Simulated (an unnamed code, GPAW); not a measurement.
## Accuracy in the optics of WO2 (model structure)

Aim: to see which settings the spectrum of WO2 (model structure) depends on. The structure is a model built here, which may or may not match a known phase. The cell is first relaxed with the unnamed code.

Main program and level: GPAW 26.7.0; DFT, PBE, plane-wave PAW (GPAW data sets), scalar-relativistic, RPA, optical limit.

**1. Set-up**

The cell holds 3 atoms: 1 W and 2 O. Cell: a = 2.583 Å, b = 2.583 Å, c = 28.861 Å, α = 90.0°, β = 90.0°, γ = 120.0°. All S replaced by O in a single layer of WS2. Vacuum lies along c. The height across the vacuum is the one that the program set for its solve, not the one typed.

**2. Relaxation**

Spectra hang on bond lengths, so the cell is first brought to its minimum.

This step: DFT, PBE, plane-wave PAW, default files, scalar-relativistic, relaxation (unnamed code).

input.yaml

```yaml
crystal:
  lattice:
    - [2.5827560121, 2.9e-09, 0.0]
    - [-1.2913780085, 2.2367323168, 0.0]
    - [0.0, 0.0, 19.11892362]
  atoms:
    - { symbol: W, position: [0.6666666667, 0.3333333333, 0.5] }
    - { symbol: O, position: [0.0, 0.0, 0.56617403] }
    - { symbol: O, position: [0.0, 0.0, 0.43382597] }
  periodic: [true, true, false]
kpoints:
  mp_grid: { grid: [10, 10, 1] }
scf:
  occupations: { method: fermi_dirac, width: 0.05 }
hamiltonian:
  xc: pbe
output:
  forces: true
  stress: true
relax:
  f_tol: 0.02
  max_steps: 50
  cell: {}
```

Run with:

```sh
dft run input.yaml --threads 1 --pin off --max-ram 4096MiB --backend cpu --events-out ev --progress --plain --runs-dir out
```

Numbers of over 12 decimals in the logs are rounded to 6 here.

Log:

```text
[...]
F+E_penalty+E_count = -11520.52039092 eV   max|allowed force component| = 3.460e-3 eV/Å   (the final SCF, on the basis selected at the relaxed cell)
  cell:  # Å, volume = 200.7586 Å³
    - [2.834121, 3.1432939905797134e-9, 0.0]
    - [-1.417060, 2.454420, 0.0]
    - [0.0, 0.0, 28.860705]
  atoms:
    - { symbol: W, position: [0.666667, 0.333333, 0.331228] }
    - { symbol: O, position: [-2.4671622770704494e-17, 0, 0.374046] }
    - { symbol: O, position: [-2.4671622770704494e-17, 0, 0.288409] }
[key lines of the parts left out:]
SCF converged after 7 iterations
Free energy (F): -11520.520391 eV
Fermi energy:    -5.575036 eV
P = ½ c Tr σ = 0.0253 N/m
```

Elapsed: 33 s, on 1 thread of Arm Neoverse V2, shared host; peak memory 0.37 GiB.

With the open boundary the program solves in a cell lengthened to 28.9 Å along the normal; volumes below are of that cell.

The steps of the relaxation:

```tsv
step	energy less that of the first step (eV)	largest force component (eV/Å)	volume (Å³)
1	0.0000	1.8409	166.73
2	-1.1958	0.5286	183.46
3	-1.4581	0.1704	195.14
4	-1.4694	0.0417	198.19
5	-1.4694	0.0059	198.54
6*	-1.5543	0.0199	198.54
7	-1.5575	0.0016	200.49
8	-1.5573	0.0031	200.76
9*	-1.5592	0.0035	200.76
```

Relaxation steps marked * repeat the geometry before them on a plane-wave basis chosen anew for their cell, so energy and pressure can jump there.

Forces are held to the 12 operations that the run works with; a distortion that breaks them can't arise in this run.

```tsv
cell as run	before	after	change
a (Å)	2.583	2.834	+9.7 %
b (Å)	2.583	2.834	+9.7 %
```

The atoms that moved most (Å, along periodic axes as changes of fractional coordinates times the final cell, across vacuum about the mean position):

```tsv
atom	dx	dy	dz	length
O2	0.000	0.000	-0.029	0.029
O3	0.000	0.000	0.029	0.029
```

The relaxed structure:

```xyz
3
Lattice="2.8341 0.0000 0.0000 -1.4171 2.4544 0.0000 0.0000 0.0000 28.8607" Properties=species:S:1:pos:R:3
W     1.4171    0.8181    9.5595
O     0.0000    0.0000   10.7952
O     0.0000    0.0000    8.3237
```

The relaxation ends with a largest force component of 0.0035 eV/Å.

**3. Ground state**

The self-consistent density comes first; it also tells whether there is a gap, which decides the occupations and the need for a Drude term.

This step: DFT, PBE, plane-wave PAW (GPAW data sets), scalar-relativistic, ground state (GPAW 26.7.0).

The cell differs from the one that the last finished run ended in (c 28.861 → 19.119 Å).

gs.py

```python
from ase import Atoms
from ase.dft.bandgap import bandgap
from gpaw import GPAW, PW, FermiDirac

atoms = Atoms(['W', 'O', 'O'],
              cell=[[2.834120509413, 0.000000003109, 0.000000000000],
                    [-1.417060257399, 2.454420356984, 0.000000000000],
                    [0.000000000000, 0.000000000000, 19.118923620000]],
              scaled_positions=[[0.666666666667, 0.333333333333, 0.500000000000],
                                [1.000000000000, 0.000000000000, 0.564636406800],
                                [1.000000000000, 0.000000000000, 0.435363593200]],
              pbc=[True, True, False])
atoms.calc = GPAW(mode=PW(450), xc='PBE', kpts={'size': (9, 9, 1), 'gamma': True},
                  occupations=FermiDirac(0.05), maxiter=150, txt='gs.txt')
print('energy (eV)', atoms.get_potential_energy())
print('Fermi level (eV)', atoms.calc.get_fermi_level())
print('valence electrons', atoms.calc.get_number_of_electrons())
print('gap (eV)', bandgap(atoms.calc, output=None)[0])
print('direct gap (eV)', bandgap(atoms.calc, direct=True, output=None)[0])
atoms.calc.write('gs.gpw')
```

Run with:

```sh
OMP_NUM_THREADS=1 python gs.py
```

Log:

```text
__  _  _
 | _ |_)|_||  |
 |__||  | ||/\| - 26.7.0

Versions:
  Python: 3.12.14
  ASE:    3.29.0
  Numpy:  2.5.5
  Scipy:  1.18.1
  Libxc:  7.0.0

Input parameters:
  mode=PW(ecut=450.000000),
  kpts=MonkhorstPack(size=(9, 9, 1), gamma=True),
  maxiter=150,
  occupations=Occupations(name='fermi-dirac', width=0.05, fixmagmom=False),
  xc=XC(name='PBE')

Diagonalizing LCAO Hamiltonian
Converting LCAO to pw mode

[...]
|         18 |         3.469 |     0.000 |
|         19 |         3.469 |     0.000 |

Gap: 1.354 eV
Transition (v -> c):
  (s=0, k=0, n=12, [0.00, 0.00, 0.00]) -> (s=0, k=6, n=13, [0.33, 0.33, 0.00])
Direct/indirect transitions are different
Direct gap: 1.896 eV
Transition at: (s=0, k=0, n=12, [0.00, 0.00, 0.00])
vacuum-level: 3.892  # V

--- standard output ---
energy (eV) -26.008093
Fermi level (eV) -1.761122
valence electrons 26.0
gap (eV) 1.354244
direct gap (eV) 1.895580
[key lines of the parts left out:]
Converged in 14 steps
Free energy:     -26.008093
dipole moment: (27.777281, -16.037217, 0.000023)  # |e|*Ang
```

Numbers from this step:

```
energy                 : -26.01 eV
Fermi energy           : -1.761 eV
gap on the k-mesh      : 1.354 eV
direct gap on the mesh : 1.896 eV
electrons              : 26
```

There is a gap, 1.35 eV on this mesh (points off the mesh can give less), so no carriers' term is needed.

**4. Bands for the response**

At the fixed density, many empty bands are solved on the mesh of the response, since the spectrum sums over them.

This step: DFT, PBE, plane-wave PAW (GPAW data sets), scalar-relativistic, bands at fixed density (GPAW 26.7.0).

nscf.py

```python
from ase.dft.bandgap import bandgap
from gpaw import GPAW, FermiDirac

calc = GPAW('gs.gpw').fixed_density(kpts={'size': (30, 30, 1), 'gamma': True}, nbands=48, convergence={'bands': 42},
                                    occupations=FermiDirac(0.001), txt='nscf.txt')
print('gap (eV)', bandgap(calc, output=None)[0])
print('direct gap (eV)', bandgap(calc, direct=True, output=None)[0])
print('top band over the Fermi level (eV)', min(calc.get_eigenvalues(kpt=k)[41] for k in range(len(calc.get_ibz_k_points()))) - calc.get_fermi_level())
calc.write('full.gpw', mode='all')
```

Run with:

```sh
OMP_NUM_THREADS=1 python nscf.py
```

Log:

```text
Diagonalizing LCAO Hamiltonian
Converting LCAO to pw mode
convergence criteria:
- Maximum integral of absolute [eigenst]ate change: 4e-08 eV^2 / valence electron
maximum number of iterations: 150

SCF iterations
|iter     |      energy | eigst |  dens |
|iter:   1||             | +3.30 |       |
|iter:   2||             | +1.87 |       |
|iter:   3||             | +0.82 |       |
[...]
|iter:  13||             | -6.44 |       |
|iter:  14||             | -6.93 |       |
|iter:  15||             | -7.41c|       |
SCF steps: 15
  __  _  _
 | _ |_)|_||  |
 |__||  | ||/\| - 26.7.0

Versions:
  Python: 3.12.14
  ASE:    3.29.0
  Numpy:  2.5.5
  Scipy:  1.18.1
  Libxc:  7.0.0

Input parameters:
  mode=PW(ecut=450.000000),
  convergence={'bands': 42},
  gpts=array([14, 14, 96]),
  kpts=MonkhorstPack(size=(30, 30, 1), gamma=True),
  maxiter=150,
  nbands=48,
  occupations=Occupations(name='fermi-dirac', width=0.001, fixmagmom=False),
  parallel={},
  xc=XC(name='PBE')

--- standard output ---
gap (eV) 1.354244
direct gap (eV) 1.895580
top band over the Fermi level (eV) 18.839807
```

**5. Dielectric function, RPA**

Local fields let the induced charge screen the field inside the cell, which as a rule lowers ε, most along directions where the density is uneven.

This step: DFT, PBE, plane-wave PAW (GPAW data sets), scalar-relativistic, RPA, optical limit (GPAW 26.7.0).

df.py

```python
from gpaw.response.df import DielectricFunction

df = DielectricFunction('full.gpw', frequencies={'type': 'nonlinear', 'domega0': 0.03, 'omega2': 8},
                        ecut=50,
                        eta=0.2,
                        nbands=42,
                        truncation='2D',
                        txt='df.txt')
for direction in ['x', 'z']:
    df.get_polarizability(xc='RPA', direction=direction, filename=f'df_{direction}.csv')
```

Run with:

```sh
OMP_NUM_THREADS=1 python df.py
```

Log:

```text
Using integrator: PointIntegrator
NonLinearFrequencyDescriptor(from 0.000 to 105.287 eV, 545 points)
Nonperiodic BCs:  [False False  True]
Using integrator: PointIntegrator
NonLinearFrequencyDescriptor(from 0.000 to 105.287 eV, 545 points)
Nonperiodic BCs:  [False False  True]

Calculating chi0 body with:
    Ground state adapter containing:
    Number of spins: 1
    Number of kpoints: 900
    Number of irreducible kpoints: 91
    Number of completely occupied states: 13
    Number of partially occupied states: 13

    Linear response parametrization:
    q_c: [0.0, 0.0, 0.0]
[...]
Calculating chi0 optical extensions with:
    Ground state adapter containing:
    Number of spins: 1
    Number of kpoints: 900
    Number of irreducible kpoints: 91
    Number of completely occupied states: 13
    Number of partially occupied states: 13

    Linear response parametrization:
    Number of frequency points: 545
    Planewave cutoff: 50.0
    Number of bands: 42
    Number of planewaves: 113
    Broadening (eta): 0.2
Integrating chi0 head and wings.

Symmetries of q_c:
    Direct symmetries (Uq -> q): 12
    Indirect symmetries (TUq -> q): 12
In total 24 allowed symmetries.

91 groups of equivalent kpoints. 89.888889% reduction.

Integral kind: spectral function wings
```

Read-outs, printed or worked out from the files:

```
static polarisability along x : 3.454 Å
strongest absorbance peak     : 8.873 eV
peak absorbance               : 17.31 %
```

Values under the direct gap are tails of Lorentzian lines. Table of absorbance of the free sheet, E ∥ x by photon energy; read off at these points:

```tsv
photon energy (eV)	absorbance of the free sheet, E ∥ x (%)
0.00	0
0.50	0.0154
1.00	0.0771
1.50	0.305
2.00	1.88
2.50	2.84
3.00	4.59
3.50	6.51
4.00	8.58
4.50	12.5
4.70	13.9
5.00	10.8
5.50	7.60
6.00	8.02
6.50	5.65
7.00	7.48
7.50	12.4
8.00	13.5
8.50	15.0
8.89	17.3
9.00	16.6
9.50	11.9
10.00	9.48
10.50	7.16
11.00	5.77
11.50	5.29
12.00	4.64
12.50	4.29
13.00	3.63
13.50	3.27
14.00	3.49
14.50	3.32
15.00	3.31
15.50	3.08
16.00	3.49
16.50	4.16
17.00	4.74
17.50	4.93
18.00	5.14
18.50	5.63
```

**6. Fewer bands**

Transitions reach only as high as the empty bands summed, and the bands left out also lower the static response.

df.py, as its differences from that of step 5:

```diff
@@ -5,6 +5,6 @@
                         eta=0.2,
-                        nbands=42,
+                        nbands=22,
                         truncation='2D',
                         txt='df.txt')
-for direction in ['x', 'z']:
+for direction in ['x']:
     df.get_polarizability(xc='RPA', direction=direction, filename=f'df_{direction}.csv')
```

Run with:

```sh
OMP_NUM_THREADS=1 python df.py
```

Log:

```text
Using integrator: PointIntegrator
NonLinearFrequencyDescriptor(from 0.000 to 89.005 eV, 530 points)
Nonperiodic BCs:  [False False  True]
Using integrator: PointIntegrator
NonLinearFrequencyDescriptor(from 0.000 to 89.005 eV, 530 points)
Nonperiodic BCs:  [False False  True]

Calculating chi0 body with:
    Ground state adapter containing:
    Number of spins: 1
    Number of kpoints: 900
    Number of irreducible kpoints: 91
    Number of completely occupied states: 13
    Number of partially occupied states: 13

    Linear response parametrization:
    q_c: [0.0, 0.0, 0.0]
[...]
Calculating chi0 optical extensions with:
    Ground state adapter containing:
    Number of spins: 1
    Number of kpoints: 900
    Number of irreducible kpoints: 91
    Number of completely occupied states: 13
    Number of partially occupied states: 13

    Linear response parametrization:
    Number of frequency points: 530
    Planewave cutoff: 50.0
    Number of bands: 22
    Number of planewaves: 113
    Broadening (eta): 0.2
Integrating chi0 head and wings.

Symmetries of q_c:
    Direct symmetries (Uq -> q): 12
    Indirect symmetries (TUq -> q): 12
In total 24 allowed symmetries.

91 groups of equivalent kpoints. 89.888889% reduction.

Integral kind: spectral function wings
```

Numbers from this step:

* static polarisability along x: 3.322 Å
* strongest absorbance peak: 4.703 eV
* peak absorbance: 13.92 %

The runs together. Absorbance of the free sheet against photon energy; read off at these points:

```tsv
photon energy (eV)	base run (%)	fewer bands (%)
0.00	0	0
0.50	0.0154	0.0152
1.00	0.0771	0.0765
1.50	0.305	0.302
2.00	1.88	1.86
2.50	2.84	2.81
3.00	4.59	4.55
3.50	6.51	6.46
4.00	8.58	8.53
4.50	12.5	12.4
4.70	13.9	13.9
5.00	10.8	10.9
5.50	7.60	7.67
6.00	8.02	8.05
6.50	5.65	-
7.00	7.48	-
7.50	12.4	-
8.00	13.5	-
8.50	15.0	-
8.89	17.3	-
9.00	16.6	-
9.50	11.9	-
10.00	9.48	-
10.50	7.16	-
11.00	5.77	-
11.50	5.29	-
12.00	4.64	-
12.50	4.29	-
13.00	3.63	-
13.50	3.27	-
14.00	3.49	-
14.50	3.32	-
15.00	3.31	-
15.50	3.08	-
16.00	3.49	-
16.50	4.16	-
17.00	4.74	-
17.50	4.93	-
18.00	5.14	-
18.50	5.63	-
```

The static polarisability goes from 3.45 to 3.32 Å.

**7. Local-field cutoff, 20 eV**

The size of the dielectric matrix is changed.

df.py

```python
from gpaw.response.df import DielectricFunction

df = DielectricFunction('full.gpw', frequencies={'type': 'nonlinear', 'domega0': 0.03, 'omega2': 8},
                        ecut=20,
                        eta=0.2,
                        nbands=42,
                        truncation='2D',
                        txt='df.txt')
for direction in ['z']:
    df.get_polarizability(xc='RPA', direction=direction, filename=f'df_{direction}.csv')
```

Run with:

```sh
OMP_NUM_THREADS=1 python df.py
```

Log:

```text
Using integrator: PointIntegrator
NonLinearFrequencyDescriptor(from 0.000 to 105.287 eV, 545 points)
Nonperiodic BCs:  [False False  True]
Using integrator: PointIntegrator
NonLinearFrequencyDescriptor(from 0.000 to 105.287 eV, 545 points)
Nonperiodic BCs:  [False False  True]

Calculating chi0 body with:
    Ground state adapter containing:
    Number of spins: 1
    Number of kpoints: 900
    Number of irreducible kpoints: 91
    Number of completely occupied states: 13
    Number of partially occupied states: 13

    Linear response parametrization:
    q_c: [0.0, 0.0, 0.0]
[...]
Calculating chi0 optical extensions with:
    Ground state adapter containing:
    Number of spins: 1
    Number of kpoints: 900
    Number of irreducible kpoints: 91
    Number of completely occupied states: 13
    Number of partially occupied states: 13

    Linear response parametrization:
    Number of frequency points: 545
    Planewave cutoff: 20.0
    Number of bands: 42
    Number of planewaves: 13
    Broadening (eta): 0.2
Integrating chi0 head and wings.

Symmetries of q_c:
    Direct symmetries (Uq -> q): 12
    Indirect symmetries (TUq -> q): 12
In total 24 allowed symmetries.

91 groups of equivalent kpoints. 89.888889% reduction.

Integral kind: spectral function wings
```

The local-field cutoff is low, so local fields may not be converged.

The runs together. Table of Im polarisability per area by photon energy; read off at these points:

```tsv
photon energy (eV)	base run (Å)	local-field cutoff, 20 eV (Å)
0.00	0	0
0.50	1.3e-4	1.4e-4
1.00	2.6e-4	2.9e-4
1.50	4.0e-4	4.5e-4
2.00	5.6e-4	6.3e-4
2.50	7.6e-4	8.5e-4
3.00	0.00101	0.00116
3.50	0.00137	0.00163
4.00	0.00201	0.00245
4.50	0.00354	0.00461
5.00	0.0109	0.0164
5.50	0.0228	0.0285
6.00	0.0231	0.0254
6.50	0.0227	0.0242
7.00	0.0217	0.0230
7.50	0.0184	0.0196
8.00	0.0222	0.0248
8.50	0.0237	0.0265
9.00	0.0217	0.0229
9.50	0.0432	0.0412
10.00	0.0359	0.0327
10.50	0.0463	0.0443
11.00	0.0458	0.0484
11.50	0.0493	0.0492
12.00	0.0595	0.0614
12.50	0.0796	0.0860
13.00	0.102	0.130
13.50	0.129	0.184
14.00	0.183	0.245
14.50	0.211	0.223
15.00	0.174	0.155
15.50	0.145	0.120
16.00	0.120	0.110
16.50	0.111	0.110
17.00	0.119	0.114
17.50	0.104	0.102
18.00	0.114	0.115
18.27	0.125	0.122
18.50	0.113	0.112
```

**8. Tetrahedron sum**

Another way to do the sum over the zone.

df.py

```python
from gpaw.response.df import DielectricFunction

df = DielectricFunction('full.gpw', frequencies={'type': 'nonlinear', 'domega0': 0.03, 'omega2': 8},
                        ecut=50,
                        eta=0.2,
                        nbands=42,
                        truncation='2D',
                        integrationmode='tetrahedron integration',
                        txt='df.txt')
for direction in ['x']:
    df.get_polarizability(xc='RPA', direction=direction, filename=f'df_{direction}.csv')
```

Run with:

```sh
OMP_NUM_THREADS=1 python df.py
```

Log:

```text
Using integrator: TetrahedronIntegrator
NonLinearFrequencyDescriptor(from 0.000 to 105.287 eV, 545 points)
Nonperiodic BCs:  [False False  True]
Using integrator: TetrahedronIntegrator
NonLinearFrequencyDescriptor(from 0.000 to 105.287 eV, 545 points)
Nonperiodic BCs:  [False False  True]

Calculating chi0 body with:
    Ground state adapter containing:
    Number of spins: 1
    Number of kpoints: 900
    Number of irreducible kpoints: 91
    Number of completely occupied states: 13
    Number of partially occupied states: 13

    Linear response parametrization:
    q_c: [0.0, 0.0, 0.0]
    Number of frequency points: 545
    Planewave cutoff: 50.0
    Number of bands: 42
    Number of planewaves: 113
    Broadening (eta): 0.2

Integrating chi0 body.

Symmetries of q_c:
    Direct symmetries (Uq -> q): 12
    Indirect symmetries (TUq -> q): 12
In total 24 allowed symmetries.

91 groups of equivalent kpoints. 89.888889% reduction.

--- standard output ---
[traceback left out]
scipy.spatial._qhull.QhullError: QH6214 qhull input error: not enough points(2) to construct initial simplex (need 4)

While executing:  | qhull i Qt
Options selected for Qhull 2020.2.r 2020/08/31:
  run-id 301705636  incidence  Qtriangulate  _pre-merge  _zero-centrum
  _maxoutside  0
```

The run ended with an error.

**9. Summary of results**

| Item | Value |
| --- | --- |
| static polarisability along x | 3.45 Å |
| strongest absorbance peak | 8.87 eV |
| peak absorbance | 17.3 % |

The static polarisability moves in “fewer bands” (-4 %). In the base run the highest peak of the absorbance is 17.3 % of normally incident light, at 8.87 eV (E ∥ x, up to 19 eV). Excitons and phonon-assisted transitions are missing; PBE gaps are as a rule too small, which pulls the onset down and the polarisability up. Spin-orbit coupling is left out although heavy atoms are present. The sum runs over mesh points, so small or evenly spaced maxima can still be ripples of the mesh. The curves end at 19 eV, about where the summed bands run out. GPAW gives the polarisability directly, with the Coulomb interaction cut off across the sheet. In this version of GPAW the matrix elements of the optical limit are incomplete, which can lower ε − 1 by up to a tenth where first-row anions or d states rule, and shift it by more in d metals. Besides steps told in other documents, this task had 1 step that the program refused or didn't finish; those not told in a step above aren't shown.

[Machine, clock and banner lines and Python warnings are left out of the logs.]

[Logs are printed without paths, hosts, clocks, repeated set-up lines and the standing remarks that a program may print on its own settings, such as how far it seeks lower states.]

[Hosts, paths, dates, database ids (printed as entryN), source tags and the programs' standing remarks are cut or masked in the printed files.]
